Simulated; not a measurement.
# LuAs (Fm-3m): phonons up a ladder of methods, part 2 of 2

Which level is worth its cost for the vibrations of LuAs (Fm-3m)?

DFT PBEsol, scalar-relativistic, plane waves, PAW (the session's first sound run).

So far. Step 3 (Tight relaxation): The forces vanish by symmetry and the pressure is 0.008 GPa, within the tolerances set. The cell now holds 22.07 Å³/atom.

**4. Phonons at this level, cutoff 420 eV, level PBEsol, PAW**

Phonons at the base level, against which the other rungs are read.

input.yaml

```yaml
crystal:
  lattice:
    - [0.0, 2.8048356507, 2.8048356507]
    - [2.8048356507, 0.0, 2.8048356507]
    - [2.8048356507, 2.8048356507, 0.0]
  atoms:
    - { symbol: Lu, position: [0.5, 0.5, 0.5] }
    - { symbol: As, position: [0.0, 0.0, 0.0] }
kpoints:
  mp_grid: { grid: [12, 12, 12] }
hamiltonian:
  xc: pbesol
scf:
  occupations: { method: methfessel_paxton, width: 0.2 }
output:
  eigenvalues: true
phonons:
  method: dfpt
```

On the command line:

```
$ dft run input.yaml --threads 4 --pin off --max-ram 16384MiB --backend cpu --events-out ev --progress --plain --runs-dir out
```

Numbers of over 12 decimals in the logs are rounded to 6 here.

What it wrote:

```text
[...]
Crystal: 2 atoms, lattice volume = 44.132 Å³
Basis set: ecut = 420 eV, 869 PW (Γ), exchange–correlation on 54×54×54 points (8 copies of the dense FFT grid, shifted against one another)
Bands: 24, of which v1, the nominal top of the filled ones, is band 20 counted from 1 (19 counted from 0)
Symmetry: 48 space group operations
k-points: 163 of 1728 (irreducible under 8 space group operations, time reversal used)
[...]
SCF iter   1: F=—  HF=-19427.445980 eV  |F-HF|=—  |Δ(HF+E_count)|=         —  Δρ=1.71e-3  dr2=1.41e-3  ethr=1.77e-3  ⟨swp⟩=5.5  Hψ=18721  notcnv=0
[...]
SCF iter   9: F=-19427.443517 eV  HF=-19427.443517 eV  |F-HF|=3.64e-12  |Δ(HF+E_count)|=  2.18e-11  S|Δr|=    0.00e0  Δρ=1.22e-7  dr2=2.03e-12  ethr=1.00e-12  ⟨swp⟩=8.2  Hψ=26159  notcnv=0
SCF 1 converged in 9 iterations: F = -19427.443517 eV  dr2 = 2.03e-12
[...]
DFPT response loops at Γ: preconditioner auto → Kerker (q_TF=auto, 2.684 Å⁻¹) (partly filled bands, converged f_vac=0.000); β = 1.00, the filter's whole step (`scf.mixing.beta` (0.50) is not read by the response loops under this deck's `scf.mixing.preconditioner`; to damp them name `kerker` or `kerker_dos`, under which they read `scf.mixing.beta`, and type it under 1.00, their step now; both keys bind the ground state too); Broyden in place of MSR1
SCF converged after 9 iterations
[...]
Free energy (F): -19427.443517 eV
[...]
Internal energy: -19427.444285 eV  (E = F + TS)
E sigma→0 (E₀):  -19427.443709 eV
Entropy (-TS):   0.000768 eV (0.384 meV/atom)
Fermi energy:    13.908601 eV
Step filling:    the computed levels leave a gap of 0.0000 eV = 0.0 smearing widths at the electron count; against every level under it full and every level over it empty, smearing changes F+E_penalty+E_count by -0.091 meV and its σ→0 estimate by -0.283 meV
[...]
--- Band table (eV; the first three rows and the last of 163) ---
  k-point 0: bands = [... 16 lower, 9.2694, 14.6452, 14.6452, 14.6452, 15.4049, 15.4049, 15.4049, 16.3720]
  k-point 1: bands = [... 16 lower, 9.2695, 13.7127, 14.1149, 14.1149, 15.6055, 15.6055, 15.7286, 16.9573]
  k-point 2: bands = [... 16 lower, 9.2698, 12.3531, 13.3387, 13.3387, 15.9048, 15.9686, 15.9686, 18.1212]
  k-point 162: bands = [... 16 lower, 9.2691, 11.0881, 11.0881, 11.1630, 17.0142, 17.0142, 17.3942, 19.1650]
--- Phonons (Γ-DFPT): 2 representative perturbations + reference, on 163 of 1728 k-points (Σ response iterations 6) ---
  k mesh reduced under 8 symmetry operations, with k and −k counted as one. Each operation leaves every solved perturbation unchanged. A smaller set is not used because it would not reduce the number of displacements times k-points to solve
  ASR residual: 1.051e-4 → 0.000e0 eV/Å²; symmetrization residual: 8.931e-7 eV/Å²
  ASR residual per site (eV/Å²): 1.05e-4 6.31e-5
  Γ frequencies (cm⁻¹): 0.00 0.00 0.00 175.65 175.65 175.65
  non-analytic LO–TO correction: not included (Born effective charges unavailable; polar crystals: no LO–TO splitting at Γ)
```

It took 17 s on 4 threads of Arm Neoverse V1, shared host; peak memory 0.81 GiB.

The column dr2 measures how far the density is from self-consistency, as an energy; F and HF (Harris–Foulkes) agree once it is small.

Numbers from this step:

```yaml
sum_rule_residual_before_enforcement: 1.05e-4 eV/Å²
point_group: m-3m
highest_optical_mode_at_the_zone_centre_no_lo_to_term: 175.7 cm⁻¹
lowest_optical_zone_centre_mode: 175.7 cm⁻¹
```

Patterns of degenerate modes are one choice out of their space. The modes at Γ (shares of kinetic energy by element, %):

```tsv
mode	frequency (cm⁻¹)	symmetry	Lu %	As %
1	0.0	acoustic	70	30
2	0.0	acoustic	70	30
3	0.0	acoustic	70	30
4	175.7	T1u	30	70
5	175.7	T1u	30	70
6	175.7	T1u	30	70
```

Displacements in mode 4 (175.7 cm⁻¹), the largest set to 1:
```
Lu1  0.00  0.00 -0.43
As2  0.00  0.00  1.00
```

Acoustic zeros apart, the lowest mode solved is real, 176 cm⁻¹.

**5. Relaxation at the next level, cutoff 420 eV, level LDA, PAW**

LDA is the simplest rung. It overbinds, so a smaller cell is to be expected. The cell is relaxed at this level first, starting from the base cell; the level goes from PBEsol, PAW to LDA, PAW.

This step: DFT LDA, scalar-relativistic, plane waves, PAW.

input.yaml, the sections that differ from step 4:

```yaml
hamiltonian:
  xc: lda
output:
  forces: true
  stress: true
  eigenvalues: true
relax:
  adjacent_minimum: "off"
  f_tol: 0.001
  max_steps: 60
  cell: { stress_tol: 0.01 }
# crystal, kpoints, scf: as in step 4
# phonons: removed
```

What it wrote:

```text
[...]
Crystal: 2 atoms, lattice volume = 44.132 Å³
Basis set: ecut = 420 eV, 869 PW (Γ)
Bands: 24, of which v1, the nominal top of the filled ones, is band 20 counted from 1 (19 counted from 0)
Symmetry: 48 space group operations
[...]
k-points: 72 of 1728
[...]
k-point 71: bands = [... 16 lower, 9.6608, 11.4629, 11.4629, 11.4984, 17.4133, 17.4133, 17.8575, 19.5749]
--- Relaxed structure (4 steps of the walk, 3 accepted, 1 SCFs on fresh bases) ---
[...]
cell:  # Å, volume = 42.6727 Å³
    - [0, 2.773575, 2.773575]
    - [2.773575, 0, 2.773575]
    - [2.773575, 2.773575, 0]
  atoms:
    - { symbol: Lu, position: [0.500000, 0.500000, 0.500000] }
    - { symbol: As, position: [0, 0, 0] }
[key lines of the parts left out:]
SCF converged after 7 iterations
Free energy (F): -19269.667608 eV
Fermi energy:    14.256979 eV
P = ⅓ Tr σ = 0.0036 GPa (0.036 kbar)
```

Elapsed: 8.2 s, on 4 threads; peak memory 0.41 GiB; 30 s of CPU time.

Relaxation path:

```tsv
step	energy less that of the first step (eV)	largest force component (eV/Å)	pressure (GPa)	volume (Å³)
1	0.0000	0.0000	-2.91	44.13
2	0.0087	0.0000	4.30	40.89
3	-0.0139	0.0000	-0.19	42.76
4	-0.0140	0.0000	0.01	42.67
5*	-0.0136	0.0000	0.00	42.67
```

Relaxation steps marked * repeat the geometry before them on a plane-wave basis chosen anew for their cell, so energy and pressure can jump there. Relaxation step 2 was tried and not accepted.

The run keeps the 48 symmetry operations that it works with, so distortions that break them were not tested.

```tsv
conventional cell, symmetrised	before	after	change
a (Å)	5.610	5.547	-1.1 %
b (Å)	5.610	5.547	-1.1 %
c (Å)	5.610	5.547	-1.1 %
volume (Å³/atom)	22.07	21.34	-3.3 %
```

The relaxed structure:

```cif
data_structure
_symmetry_space_group_name_H-M 'P 1'
_symmetry_Int_Tables_number 1
_cell_length_a 3.9224
_cell_length_b 3.9224
_cell_length_c 3.9224
_cell_angle_alpha 60.000
_cell_angle_beta 60.000
_cell_angle_gamma 60.000
_cell_volume 42.67
loop_
_atom_site_label
_atom_site_type_symbol
_atom_site_fract_x
_atom_site_fract_y
_atom_site_fract_z
_atom_site_occupancy
Lu1 Lu 0.50000 0.50000 0.50000 1
As2 As 0.00000 0.00000 0.00000 1
```

Numbers from this step:

| Property | Result |
| --- | --- |
| pressure | 0.003628 GPa |
| volume per atom | 21.34 Å³ |

The volume is 21.34 Å³/atom, -3.3 % against the base level.

The cell shrank by 3.3 % in volume.

**6. Phonons at this level, cutoff 420 eV, level LDA, PAW**

Phonons at this level's own cell.

input.yaml, the sections that differ from step 5:

```yaml
crystal:
  lattice:
    - [0.0, 2.7735750142, 2.7735750142]
    - [2.7735750142, 0.0, 2.7735750142]
    - [2.7735750142, 2.7735750142, 0.0]
  atoms:
    - { symbol: Lu, position: [0.5, 0.5, 0.5] }
    - { symbol: As, position: [0.0, 0.0, 0.0] }
output:
  eigenvalues: true
phonons:
  method: dfpt
# kpoints, hamiltonian, scf: as in step 5
# relax: removed
```

What it wrote:

```text
[...]
Crystal: 2 atoms, lattice volume = 42.673 Å³
Basis set: ecut = 420 eV, 869 PW (Γ), exchange–correlation on 54×54×54 points (8 copies of the dense FFT grid, shifted against one another)
Bands: 24, of which v1, the nominal top of the filled ones, is band 20 counted from 1 (19 counted from 0)
Symmetry: 48 space group operations
k-points: 163 of 1728 (irreducible under 8 space group operations, time reversal used)
[...]
k-point 2: bands = [... 16 lower, 9.6623, 12.7368, 13.7043, 13.7043, 16.2979, 16.3081, 16.3081, 18.5939]
  k-point 162: bands = [... 16 lower, 9.6608, 11.4629, 11.4629, 11.4984, 17.4133, 17.4133, 17.8575, 19.5749]
[...]
ASR residual: 2.874e-6 → 0.000e0 eV/Å²; symmetrization residual: 3.419e-6 eV/Å²
  ASR residual per site (eV/Å²): 1.65e-6 2.87e-6
  Γ frequencies (cm⁻¹): 0.00 0.00 0.00 181.36 181.36 181.36
[...]
[key lines of the parts left out:]
SCF converged after 9 iterations
Free energy (F): -19269.667608 eV
Fermi energy:    14.256979 eV
```

Run time: 17 s. Hardware: 4 threads; peak memory 0.78 GiB.

The highest optical mode at the zone centre (no LO-TO term) is 181.4 cm⁻¹, +5.7 cm⁻¹ against the base run, at a volume -3.3 % from the base.

**7. Relaxation at the next level, cutoff 500 eV, level r2SCAN, PAW**

The meta-GGA r2SCAN uses the kinetic energy density and often gives cells nearer experiment than a GGA. The cell is relaxed at this level first, starting from the base cell; the level goes from PBEsol, PAW to r2SCAN, PAW, with a cutoff of 500 eV.

This step: DFT r2SCAN, scalar-relativistic, plane waves, PAW.

input.yaml

```yaml
crystal:
  lattice:
    - [0.0, 2.8048356507, 2.8048356507]
    - [2.8048356507, 0.0, 2.8048356507]
    - [2.8048356507, 2.8048356507, 0.0]
  atoms:
    - { symbol: Lu, position: [0.5, 0.5, 0.5] }
    - { symbol: As, position: [0.0, 0.0, 0.0] }
kpoints:
  mp_grid: { grid: [12, 12, 12] }
hamiltonian:
  xc: r2scan
scf:
  occupations: { method: methfessel_paxton, width: 0.2 }
output:
  forces: true
  stress: true
  eigenvalues: true
relax:
  adjacent_minimum: "off"
  f_tol: 0.001
  max_steps: 60
  cell: { stress_tol: 0.01 }
```

What it wrote:

```text
[...]
Crystal: 2 atoms, lattice volume = 44.132 Å³
Basis set: ecut = 500 eV, 1139 PW (Γ), exchange–correlation on 120×120×120 points (64 copies of the dense FFT grid, shifted against one another)
Bands: 24, of which v1, the nominal top of the filled ones, is band 20 counted from 1 (19 counted from 0)
Symmetry: 48 space group operations
[...]
k-points: 72 of 1728
[...]
k-point 71: bands = [... 16 lower, 8.5186, 10.4933, 10.4933, 10.5881, 16.7536, 16.7536, 17.1443, 18.8871]
--- Relaxed structure (4 steps of the walk, 3 accepted, 1 SCFs on fresh bases) ---
[...]
cell:  # Å, volume = 45.7322 Å³
    - [0, 2.838337, 2.838337]
    - [2.838337, 0, 2.838337]
    - [2.838337, 2.838337, 0]
  atoms:
    - { symbol: Lu, position: [0.5, 0.5, 0.5] }
    - { symbol: As, position: [0, 0, 0] }
[key lines of the parts left out:]
SCF converged after 9 iterations
Free energy (F): -19611.686542 eV
Fermi energy:    13.529486 eV
P = ⅓ Tr σ = -0.0052 GPa (-0.052 kbar)
```

It took 17 s on 4 threads; peak memory 0.55 GiB; 62 s of CPU time.

Step by step:

```tsv
step	energy less that of the first step (eV)	largest force component (eV/Å)	pressure (GPa)	volume (Å³)
1	0.0000	0.0000	3.24	44.13
2	0.0115	0.0000	-3.68	47.93
3	-0.0152	0.0000	-0.19	45.83
4	-0.0153	0.0000	-0.01	45.73
5*	-0.0157	0.0000	-0.01	45.73
```

Relaxation steps marked * repeat the geometry before them on a plane-wave basis chosen anew for their cell, so energy and pressure can jump there. Relaxation step 2 was tried and not accepted.

Forces are held to the 48 operations that the run works with; a distortion that breaks them can't arise in this run.

```tsv
conventional cell, symmetrised	before	after	change
a (Å)	5.610	5.677	+1.2 %
b (Å)	5.610	5.677	+1.2 %
c (Å)	5.610	5.677	+1.2 %
volume (Å³/atom)	22.07	22.87	+3.6 %
```

Final coordinates:

```
Lu As
1.0
     0.00000    2.83834    2.83834
     2.83834    0.00000    2.83834
     2.83834    2.83834    0.00000
Lu As
1 1
Direct
  0.50000 0.50000 0.50000
  0.00000 0.00000 0.00000
```

Numbers from this step:

* pressure: -0.005173 GPa
* volume per atom: 22.87 Å³

The volume is 22.87 Å³/atom, +3.6 % against the base level.

**8. Phonons at this level, cutoff 500 eV, level r2SCAN, PAW**

Phonons at this level's own cell.

input.yaml, the sections that differ from step 7:

```yaml
crystal:
  lattice:
    - [0.0, 2.8383371511, 2.8383371511]
    - [2.8383371511, 0.0, 2.8383371511]
    - [2.8383371511, 2.8383371511, 0.0]
  atoms:
    - { symbol: Lu, position: [0.5, 0.5, 0.5] }
    - { symbol: As, position: [0.0, 0.0, 0.0] }
output:
  eigenvalues: true
phonons:
  method: dfpt
# kpoints, hamiltonian, scf: as in step 7
# relax: removed
```

What it wrote:

```text
[...]
Crystal: 2 atoms, lattice volume = 45.732 Å³
Basis set: ecut = 500 eV, 1211 PW (Γ), exchange–correlation on 150×150×150 points (125 copies of the dense FFT grid, shifted against one another)
Bands: 24, of which v1, the nominal top of the filled ones, is band 20 counted from 1 (19 counted from 0)
Symmetry: 48 space group operations
k-points: 163 of 1728 (irreducible under 8 space group operations, time reversal used)
[...]
k-point 2: bands = [... 16 lower, 8.5188, 11.8111, 12.7452, 12.7452, 15.7051, 15.7363, 15.7363, 17.6981]
  k-point 162: bands = [... 16 lower, 8.5186, 10.4933, 10.4933, 10.5881, 16.7536, 16.7536, 17.1443, 18.8871]
[...]
ASR residual: 1.425e-4 → 0.000e0 eV/Å²; symmetrization residual: 1.462e-8 eV/Å²
  ASR residual per site (eV/Å²): 8.03e-5 1.43e-4
  Γ frequencies (cm⁻¹): 0.00 0.00 0.00 165.38 165.38 165.38
[...]
[key lines of the parts left out:]
SCF converged after 13 iterations
Free energy (F): -19611.686543 eV
Fermi energy:    13.529486 eV
```

Wall time 60 s (4 threads); peak memory 1.5 GiB; 3.9 min of CPU time.

Patterns of degenerate modes are one choice out of their space. The modes at Γ (shares of kinetic energy by element, %):

```tsv
mode	frequency (cm⁻¹)	symmetry	Lu %	As %
1	0.0	acoustic	70	30
2	0.0	acoustic	70	30
3	0.0	acoustic	70	30
4	165.4	T1u	30	70
5	165.4	T1u	30	70
6	165.4	T1u	30	70
```

The highest optical mode at the zone centre (no LO-TO term) is 165.4 cm⁻¹, -10.3 cm⁻¹ against the base run, at a volume +3.6 % from the base.

**9. The series together**

Times are for 4 threads of Arm Neoverse V1, shared host. Results by setting:

```tsv
no.	level	highest optical mode at the zone centre (no LO-TO term) (cm⁻¹)	volume per atom (Å³)	time	memory (GiB)
1	PBEsol, PAW	175.7	22.07	17 s	0.81
2	LDA, PAW	181.4	21.34	17 s	0.78
3	r2SCAN, PAW	165.4	22.87	60 s	1.5
```

**10. The ladder**

All rungs together, with their cost.

Cost is the CPU time of the rung's last relaxation and its phonon run. Ladder, by row:

```tsv
level	volume (Å³/atom)	gap on mesh (eV)	highest optical mode at Γ (cm⁻¹)	lowest solved mode, acoustic zeros apart (cm⁻¹)	highest frequency (cm⁻¹)	zero-point energy (eV/cell)	mean ε∞	core-minutes
PBEsol, PAW	22.07	0	175.7	175.7	–	–	–	1.2
LDA, PAW	21.34	0	181.4	181.4	–	–	–	1.6
r2SCAN, PAW	22.87	0	165.4	165.4	–	–	–	4.9
```

**11. Summary of results**

```yaml
highest_optical_mode_at_the_zone_centre_no_lo_to_term_pbesol_paw: 176 cm⁻¹
highest_optical_mode_at_the_zone_centre_no_lo_to_term_lda_paw: 181 cm⁻¹
highest_optical_mode_at_the_zone_centre_no_lo_to_term_r2scan_paw: 165 cm⁻¹
```

In words: No cheaper rung comes within 2 % of the dearest one (r2SCAN, PAW, 165 cm⁻¹) in this frequency. Cost alone does not say which rung is right; that takes a measurement or a higher method. Across the rungs the highest optical mode at the zone centre (no LO-TO term) spans 165 cm⁻¹ (r2SCAN, PAW) to 181 cm⁻¹ (LDA, PAW), a spread of 9.1 % of the base value, while the cell spans 21.34 (LDA, PAW) to 22.87 Å³/atom (r2SCAN, PAW). Rung by rung, a larger cell goes with a softer mode, which suggests that volume drives much of the spread. The phonon runs cost from 61 s (PBEsol, PAW) to 3.9 min (r2SCAN, PAW) of CPU time. With no gap, or one that is small against the smearing, the frequencies hang on the k mesh and the smearing, most of all near Kohn anomalies. Spin-orbit coupling is left out, which can matter for the heavy elements here. These are harmonic frequencies at zero temperature: anharmonic shifts, linewidths and thermal expansion are left out.

[Logs are printed without paths, hosts, clocks, repeated set-up lines and the standing remarks that a program may print on its own settings, such as how far it seeks lower states.]

[Hosts, paths, dates, database ids (printed as entryN), source tags and the programs' standing remarks are cut or masked in the printed files.]
